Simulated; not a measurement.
**Formation energy and levels of the vacancy V_Li in LiF (Fm-3m)**

Aim: at which Fermi levels does V_Li in LiF (Fm-3m) change its charge? The model is a cell of 54 host atoms with 1 Li taken out.

Method: place-levels on PBEsol runs: charge-transition levels and formation energies with image-charge correction and potential alignment at the atomic sites; PAW set soft_1.

**1. The starting structure**

The cell holds 53 atoms: 26 Li and 27 F. Cell: a = 8.244 Å, b = 8.244 Å, c = 8.244 Å, α = 60.0°, β = 60.0°, γ = 60.0°. It derives from LiF (space group Fm-3m). Nearest the centre at fractional (0.667, 0.667, 0.333): F28 at 1.94 Å, F32 at 1.94 Å, F44 at 1.94 Å, F34 at 1.94 Å, F46 at 1.94 Å, F50 at 1.94 Å, Li15 at 2.75 Å, Li39 at 2.75 Å.

Known beforehand: the electronic dielectric constant, 2.09, and the static one, 9.46, from a response run on this crystal (DFPT, PBEsol) at that run's own cell.

The relaxed host is scaled by −3.0 % along all axes; the dielectric constants are those of the unstrained host.

The cell's shortest repeat is 8.2 Å.

**2. What was run first**

A transition level is the Fermi level at which two charge states cost the same, so each charge needs its own total energy, at its own relaxed structure.

Each atom starts 0.05 Å or so off its site in a random direction: a symmetric start keeps its symmetry, and would miss off-centre moves and Jahn–Teller distortions. Forces are taken at one point at (¼, ¼, ¼). The cell holds 1 electron more than the neutral one, with a uniform background that keeps it neutral on the whole.

The sampling was tested on the host first: at the k-points planned (1x1x1 shifted 0.25 0.25 0.25) its energy lies 0.007 eV an atom from the dense-mesh value, under the bound of 0.02 eV set for this test; that bounds the host's error, not the defect's.

One of the inputs; charge, spin and start change from state to state.

qm1.relax/input.yaml reads:

```yaml
crystal:
  lattice:
    - [0.0, 5.82958511, 5.82958511]
    - [5.82958511, 0.0, 5.82958511]
    - [5.82958511, 5.82958511, 0.0]
  atoms:
    - { symbol: Li, position: [0.0, 0.0, 0.0] }
    - { symbol: F, position: [0.16666667, 0.16666667, 0.16666667] }
[... 6 atom lines left out ...]
    - { symbol: Li, position: [0.0, 0.33333333, 0.33333333] }
[... 3 atom lines left out ...]
    - { symbol: Li, position: [0.0, 0.66666667, 0.0] }
[... 1 atom line left out ...]
    - { symbol: Li, position: [0.0, 0.66666667, 0.33333333] }
[... 5 atom lines left out ...]
    - { symbol: Li, position: [0.33333333, 0.0, 0.33333333] }
[... 6 atom lines left out ...]
    - { symbol: F, position: [0.5, 0.5, 0.5] }
[... 3 atom lines left out ...]
    - { symbol: F, position: [0.5, 0.83333333, 0.16666667] }
    - { symbol: Li, position: [0.33333333, 0.66666667, 0.33333333] }
    - { symbol: F, position: [0.5, 0.83333333, 0.5] }
    - { symbol: Li, position: [0.33333333, 0.66666667, 0.66666667] }
[... 1 atom line left out ...]
    - { symbol: Li, position: [0.66666667, 0.0, 0.0] }
[... 1 atom line left out ...]
    - { symbol: Li, position: [0.66666667, 0.0, 0.33333333] }
    - { symbol: F, position: [0.83333333, 0.16666667, 0.5] }
[... 3 atom lines left out ...]
    - { symbol: F, position: [0.83333333, 0.5, 0.16666667] }
    - { symbol: Li, position: [0.66666667, 0.33333333, 0.33333333] }
    - { symbol: F, position: [0.83333333, 0.5, 0.5] }
    - { symbol: Li, position: [0.66666667, 0.33333333, 0.66666667] }
[... 1 atom line left out ...]
    - { symbol: Li, position: [0.66666667, 0.66666667, 0.0] }
    - { symbol: F, position: [0.83333333, 0.83333333, 0.16666667] }
[... 1 atom line left out ...]
    - { symbol: Li, position: [0.66666667, 0.66666667, 0.66666667] }
    - { symbol: F, position: [0.83333333, 0.83333333, 0.83333333] }
  host:
    repeats: [3, 3, 3]
    atoms:
      - { symbol: Li, position: [0.0, 0.0, 0.0] }
      - { symbol: F, position: [0.5, 0.5, 0.5] }
total_charge: -1
basis:
  ecutwfc: 420
  xc_grid: 2
hamiltonian:
  xc: pbesol
  pseudopotentials: { kind: paw, paw: { folder: soft_1 }, xc_functional: pbe }
kpoints:
  mp_grid: { grid: [1, 1, 1], shift: [0.25, 0.25, 0.25] }
scf:
  occupations: { method: fixed }
  max_iter: 60
output:
  forces: true
  charged_corrections:
    epsilon: 2.09
    static_epsilon: 9.46
    defect_position: [0.666667, 0.666667, 0.333333]
relax:
  f_tol: 0.02
  max_steps: 80
  random_displacement: { amplitude: 0.05, seed: 3642 }
checkpoint:
  write: "../qm1.relax.run"
  compress: false
  write_wavefunctions: true
  write_every: 100000
```

The run is started by

```console
$ dft run input.yaml --threads 4 --pin off --max-ram 7536MiB --backend cpu --events-out ev --progress --plain --runs-dir out
```

Defect states can disperse in a cell of this size, so the energy is taken again at a 2×2×2 shifted mesh, on the relaxed structure.

The run of this state that the levels use, under PBEsol:

qm1.point/input.yaml reads:

```yaml
crystal:
  checkpoint: "../qm1.relax.run"
  host: checkpoint
total_charge: -1
basis:
  ecutwfc: 420
  xc_grid: 2
hamiltonian:
  xc: pbesol
  pseudopotentials: { kind: paw, paw: { folder: soft_1 }, xc_functional: pbe }
kpoints:
  mp_grid: { grid: [2, 2, 2], shift: [0.5, 0.5, 0.5] }
scf:
  occupations: { method: fermi_dirac, width: 0.01 }
  max_iter: 60
output:
  forces: true
  eigenvalues: true
  charged_corrections:
    epsilon: 2.09
    static_epsilon: 9.46
    defect_position: [0.666667, 0.666667, 0.333333]
  eigenstates: { localisation: true }
  populations: true
  band_densities: [{ bands: [v1, v1] }, { bands: [c1, c1] }]
  write_density: true
  write_potential: true
  volumetric_format: npy
  elf: true
checkpoint:
  read: "../qm1.relax.run"
  write: "../qm1.point.run"
  compress: false
  write_wavefunctions: false
  write_every: 100000
```

Relaxations under PBEsol at one point at (¼, ¼, ¼); times on 4 threads of Intel Xeon Platinum 8488C (Sapphire Rapids), shared host:

| charge | moment (μB) | occupations | outcome | steps | largest displacement against the far atoms (Å) | time |
| --- | --- | --- | --- | --- | --- | --- |
| −1 | 0 | fixed | converged | 4 | 0.08 | 15 s |
| 0 | 1 | fixed | not converged | - | - | 19 s |
| 0 | 1 | fermi-dirac | converged | 6 | 0.07 | 42 s |
| +1 | 0 | fixed | not converged | - | - | 8.3 s |
| +1 | 0 | fermi-dirac | converged | 5 | 0.07 | 16 s |
| +1 | 2 | fixed | converged | 6 | 0.07 | 41 s |

Single points under PBEsol at a 2×2×2 shifted mesh; times on 4 threads of Intel Xeon Platinum 8488C (Sapphire Rapids), shared host:

| charge | moment (μB) | occupations | outcome | time |
| --- | --- | --- | --- | --- |
| −1 | 0 | fermi-dirac | converged | 13 s |
| 0 | 1 | fermi-dirac | converged | 35 s |
| +1 | 0 | fermi-dirac | converged | 14 s |
| +1 | 2 | fermi-dirac | converged | 44 s |

Distances (Å) from the ideal centre to the nearest atoms after relaxation with PBEsol:

| charge | moment (μB) | 1. | 2. | 3. | 4. | 5. | 6. |
| --- | --- | --- | --- | --- | --- | --- | --- |
| −1 | 0 | F 2.02 | F 2.02 | F 2.02 | F 2.02 | F 2.03 | F 2.03 |
| 0 | 1 | F 2.01 | F 2.01 | F 2.01 | F 2.02 | F 2.02 | F 2.02 |
| +1 | 0 | F 2.01 | F 2.01 | F 2.01 | F 2.02 | F 2.02 | F 2.02 |
| +1 | 2 | F 2.00 | F 2.01 | F 2.01 | F 2.01 | F 2.01 | F 2.02 |

**3. Placing the levels, PBEsol**

A charged cell interacts with its images and the background, and its potential has another zero than the host's. place-levels removes the first by a point-charge model, screened by the static dielectric constant since the ions have relaxed around the charge, and the second by comparing potentials at atoms far from the defect.

The host is a run of the defect-free crystal in the same cutoffs, grids and k-points, so that basis and sampling errors cancel in part in the differences. The host is run in a cell of 2 atoms on a matching mesh. Its band edges are searched through the zone by a band path, so the gap is smaller than, or equal to, that on the mesh. Chemical potentials are energies per atom of Li (bcc), run with the same functional and cutoff.

levels.point.yaml reads:

```yaml
host:
  run: host.point.run
states: [qm1.point.run, q0_M1.point.run, qp1.point.run, qp1_M2.point.run]
geometry_from:
  qm1.point.run: qm1.relax.run
  q0_M1.point.run: q0_M1.relax_smeared.run
  qp1.point.run: qp1.relax_smeared.run
  qp1_M2.point.run: qp1_M2.relax.run
chemical_potentials:
  Li:
    energy: -202.997011
    dataset: <sha256 of the dataset>
epsilon: 2.09
static_epsilon: 9.46
vertical:
  - { from: qm1.point.run, to: qm1.point_neutral.run }
  - { from: qp1.point.run, to: qp1.point_neutral.run }
  - { from: qp1_M2.point.run, to: qp1_M2.point_neutral.run }
```

The run is started by

```console
$ dft place-levels levels.point.yaml -- --threads 4 --pin off --max-ram 7536MiB
```

Numbers of over 12 decimals in the logs are rounded to 6 here.

Output:

```text
[... repeated set-up lines and file paths are left out, and long positions are rounded to six places ...]
(+1/0) 0.000 eV above the valence edge (-0.117 eV without the band-filling correction), 9.926 eV under the conduction edge
(0/-1) 0.389 eV above the valence edge, 9.537 eV under the conduction edge
formation energy of charge +1: +6.787 eV with the Fermi level at the valence edge
formation energy of charge 0: +6.787 eV with the Fermi level at the valence edge
formation energy of charge -1: +7.177 eV with the Fermi level at the valence edge
vertical -1 to 0: no energy, since no alignment is typed
  the change from vertical[0].from (qm1.point.run) to vertical[0].to (qm1.point_neutral.run): by its potential at epsilon 2.09 it stands at 0.670 0.665 0.337, with an rms radius of about 4.0 Å (2.3 2.3 2.3 Å across the planes of the cell's vectors); [...]
vertical +1 to 0: no energy, since no alignment is typed
  the change from vertical[1].from (qp1.point.run) to vertical[1].to (qp1.point_neutral.run): by its potential at epsilon 2.09 it stands at 0.666 0.667 0.332, with an rms radius of about 5.0 Å (2.9 2.9 2.9 Å across the planes of the cell's vectors); [...]
vertical +1 to 0: no energy, since no alignment is typed
  the change from vertical[2].from (qp1_M2.point.run) to vertical[2].to (qp1_M2.point_neutral.run): by its potential at epsilon 2.09 it stands at 0.667 0.668 0.333, with an rms radius of about 4.3 Å (2.5 2.5 2.5 Å across the planes of the cell's vectors); [...]
  edges by pbesol, gap 9.926 eV; the host is sampled to repeats of 16.49 Å
  the defect's cells are sampled to repeats of 16.49 Å, like sampling
  charge +1: -26968.1719 eV with its correction of -0.129 eV, at epsilon 9.46, aligned at sites: -0.4280 eV, mean over 21 atomic sites at or beyond 4.12 Å from the defect at [0.6667, 0.6667, 0.3333], with +0.000000 for the charge's moments and without [...]
  states[3] (qp1_M2.point.run): levels filled in part (TS 0.009 eV): its energy is of no whole electron's
  charge 0: +0.000 eV for its dipole among its images, +0.000 omitted
  states[1] (q0_M1.point.run): levels filled in part (TS 0.007 eV): its energy is of no whole electron's
  charge -1: -26964.3306 eV with its correction of +0.471 eV, at epsilon 9.46, aligned at sites: -0.1715 eV, mean over 21 atomic sites at or beyond 4.12 Å from the defect at [0.6667, 0.6667, 0.3333], with +0.000000 for the charge's moments and without [...]
  charge +1: states[2] (qp1.point.run) stands 0.031 eV higher, with a moment of 0.00 μB against 2.00
  states[2] (qp1.point.run): levels filled in part (TS 0.015 eV): its energy is of no whole electron's
  of states[3] (qp1_M2.point.run): it parts from the run at its places by a charge that spreads by about 2.5 Å along one vector (1.2 Å or more is wide), by its potential at epsilon 2.09, taken for that of held ions (one typed too small widens it), where the [...]
  of states[1] (q0_M1.point.run): its alignment with the host at atomic sites is doubtful: the cell is too small to show whether the defect's potential has decayed: take a larger one
  of states[0] (qm1.point.run): it parts from the run at its places by a charge that spreads by about 2.3 Å along one vector (1.2 Å or more is wide), by its potential at epsilon 2.09, taken for that of held ions (one typed too small widens it), where the cell [...]
  of states[2] (qp1.point.run): it parts from the run at its places by a charge that spreads by about 2.9 Å along one vector (1.2 Å or more is wide), by its potential at epsilon 2.09, taken for that of held ions (one typed too small widens it), where the cell [...]
  of vertical[0].from (qm1.point.run): it parts from the run at its places by a charge that spreads by about 2.3 Å along one vector (1.2 Å or more is wide), by its potential at epsilon 2.09, taken for that of held ions (one typed too small widens it), where [...]
  vertical[0].to (qm1.point_neutral.run): levels filled in part (TS 0.006 eV): its energy is of no whole electron's
  vertical[1].from (qp1.point.run): levels filled in part (TS 0.015 eV): its energy is of no whole electron's
  of vertical[1].from (qp1.point.run): it parts from the run at its places by a charge that spreads by about 2.9 Å along one vector (1.2 Å or more is wide), by its potential at epsilon 2.09, taken for that of held ions (one typed too small widens it), where [...]
  vertical[1].to (qp1.point_neutral.run): levels filled in part (TS 0.007 eV): its energy is of no whole electron's
  vertical[2].from (qp1_M2.point.run): levels filled in part (TS 0.009 eV): its energy is of no whole electron's
  of vertical[2].from (qp1_M2.point.run): it parts from the run at its places by a charge that spreads by about 2.5 Å along one vector (1.2 Å or more is wide), by its potential at epsilon 2.09, taken for that of held ions (one typed too small widens it), [...]
  vertical[2].to (qp1_M2.point_neutral.run): levels filled in part (TS 0.007 eV): its energy is of no whole electron's
```

Run time: 0.38 s. Hardware: 4 threads of Intel Xeon Platinum 8488C (Sapphire Rapids), shared host.

Levels between the charges placed, in eV above the valence top:

|  | gap (eV) | (+1/0) | (0/−1) |
| --- | --- | --- | --- |
| PBEsol | 9.93 | 0.00 | 0.39 |

Corrections by state:

| charge | moment (μB) | image terms and alignment (eV) | band filling (eV) | ε used | over the lowest of its charge, as the program ranks them, band filling apart (eV) |
| --- | --- | --- | --- | --- | --- |
| +1 | 2.0 | -0.129 | -0.117 | 9.46 | 0.000 |
| 0 | 1.0 | 0.000 | - | - | 0.000 |
| −1 | 0.0 | 0.471 | - | 9.46 | 0.000 |
| +1 | 0.0 | -0.149 | - | 9.46 | 0.031 |

The charged structures listed were also run neutral, and place-levels reads from each pair, by the potential or the spins, how wide the charge is by which they differ; that can be the carrier of either run.

| charge | rms radius (Å) | spread where it is widest against the cell (Å) | wide from (Å) | reading |
| --- | --- | --- | --- | --- |
| +1 | 4.3 | 2.47 | 1.17 | wide |
| −1 | 4.0 | 2.30 | 1.17 | wide |

The neutral runs of these pairs need not share the spin of the lowest neutral state, and very wide values only mean spread over the cell.

From the program's caveats on the states, each cut to its opening words:

- charge +1 (2 μB): it parts from the run at its places by a charge that spreads by about 2.5 Å along one vector (1.2 Å or more is wide), by its potential at epsilon 2.09, taken [...]
- charge +1 (2 μB): a band-filling correction moves a carrier to the host's band edge, which changes its energy by -0.117 eV
- charge +1 (2 μB), 0 (1 μB), −1, +1: its alignment with the host at atomic sites is doubtful: the cell is too small to show whether the defect's potential has decayed: take a larger one
- charge −1: it parts from the run at its places by a charge that spreads by about 2.3 Å along one vector (1.2 Å or more is wide), by its potential at epsilon 2.09, taken [...]
- charge +1: it parts from the run at its places by a charge that spreads by about 2.9 Å along one vector (1.2 Å or more is wide), by its potential at epsilon 2.09, taken [...]

The host's formation energy from the elements is -2.941 eV per atom at this strain; it sets how far the chemical potentials can move.

Limit set by the element alone; other compounds of these elements are not counted. Chemical potentials from the elements' reference states: F 0.00 eV, Li -5.88 eV. Formation energy by charge state (F-rich; gap 9.93 eV):

| charge | at valence top (eV) | at conduction bottom (eV) | correction included (eV) |
| --- | --- | --- | --- |
| +1 | 0.91 | 10.83 | -0.25 |
| 0 | 0.91 | 0.91 | 0.00 |
| −1 | 1.30 | -8.63 | 0.47 |

(Fermi level (eV), lowest formation energy (eV)): (0.00, 0.91), (0.90, 0.39), (1.80, -0.51), (2.70, -1.41), (3.61, -2.31), (4.51, -3.21), (5.42, -4.12), (6.32, -5.02), (7.22, -5.93), (8.12, -6.83), (9.02, -7.73), (9.93, -8.63)

Limit set by the element alone; other compounds of these elements are not counted. Chemical potentials from the elements' reference states: Li 0.00 eV, F -5.88 eV. Formation energies (Li-rich), with the Fermi level at the valence top and at the conduction bottom (gap 9.93 eV):

| charge | at valence top (eV) | at conduction bottom (eV) | correction included (eV) |
| --- | --- | --- | --- |
| +1 | 6.79 | 16.71 | -0.25 |
| 0 | 6.79 | 6.79 | 0.00 |
| −1 | 7.18 | -2.75 | 0.47 |

```json
{"Fermi level (eV)": "0.00", "lowest formation energy (eV)": "6.79"}
{"Fermi level (eV)": "0.90", "lowest formation energy (eV)": "6.27"}
{"Fermi level (eV)": "1.80", "lowest formation energy (eV)": "5.37"}
{"Fermi level (eV)": "2.70", "lowest formation energy (eV)": "4.47"}
{"Fermi level (eV)": "3.61", "lowest formation energy (eV)": "3.57"}
{"Fermi level (eV)": "4.51", "lowest formation energy (eV)": "2.67"}
{"Fermi level (eV)": "5.42", "lowest formation energy (eV)": "1.76"}
{"Fermi level (eV)": "6.32", "lowest formation energy (eV)": "0.86"}
{"Fermi level (eV)": "7.22", "lowest formation energy (eV)": "-0.04"}
{"Fermi level (eV)": "8.12", "lowest formation energy (eV)": "-0.95"}
{"Fermi level (eV)": "9.02", "lowest formation energy (eV)": "-1.85"}
{"Fermi level (eV)": "9.93", "lowest formation energy (eV)": "-2.75"}
```

**4. Summary of results**

```
gap of the host                                                          : 9.93 eV (PBEsol)
level (plus 1/0)                                                         : 0.00 eV above the valence top (-0.12 eV above the valence top without the band-filling term)
level (0/minus 1)                                                        : 0.39 eV above the valence top
lowest of the charges placed, just above the valence top (0.02 eV)       : 0
lowest of the charges placed, just below the conduction bottom (0.02 eV) : −1
lowest formation energy at mid-gap of the charges run, F-rich            : -3.67 eV
lowest formation energy at mid-gap of the charges run, Li-rich           : 2.21 eV
```

What this shows: Of the charges placed (−1, 0 and +1), the lowest changes at 0.39 eV (0/−1) above the valence top, in a gap of 9.93 eV. (0/−1) lies nearer to a band edge than the share of the finite-size correction in it (0.47 eV), and that correction holds for a localised charge alone. Charges below −1 were not placed, so these runs say nothing of levels that involve them. States placed: +1 at 2 μB and 0 μB; 0 at 1 μB; −1 at 0 μB. Other spin states or structures, where not listed, weren't placed. The program finds carriers beyond a band edge of the host and adds a band-filling term at charge +1 (-0.12 eV); steps to such a charge show no bound level, and a defect level inside a band would be read the same way. The program doubts the alignment of potentials for at least one state, a sign that the cell is small. Keep in mind: the images are only 8.2 Å apart; PBEsol makes the gap too small and tends to spread out bound carriers; where a gas molecule sets a chemical potential or the host's formation energy, its binding is uncorrected.

[Logs are printed without paths, hosts, clocks, repeated set-up lines and the standing remarks that a program may print on its own settings, such as how far it seeks lower states.]

[Hosts, paths, dates, database ids (printed as entryN), source tags and the programs' standing remarks are cut or masked in the printed files.]

[Where a table of states has a column of steps, it counts the stored structures, which are thinned; the runs took as many ionic steps or more.]

[A defect's name tells the site on which it was built; relaxed atoms can leave that site.]

[For some hosts the program warned that the k-mesh of the response run may be too coarse for force constants and the static dielectric constant; such warnings are not shown here.]
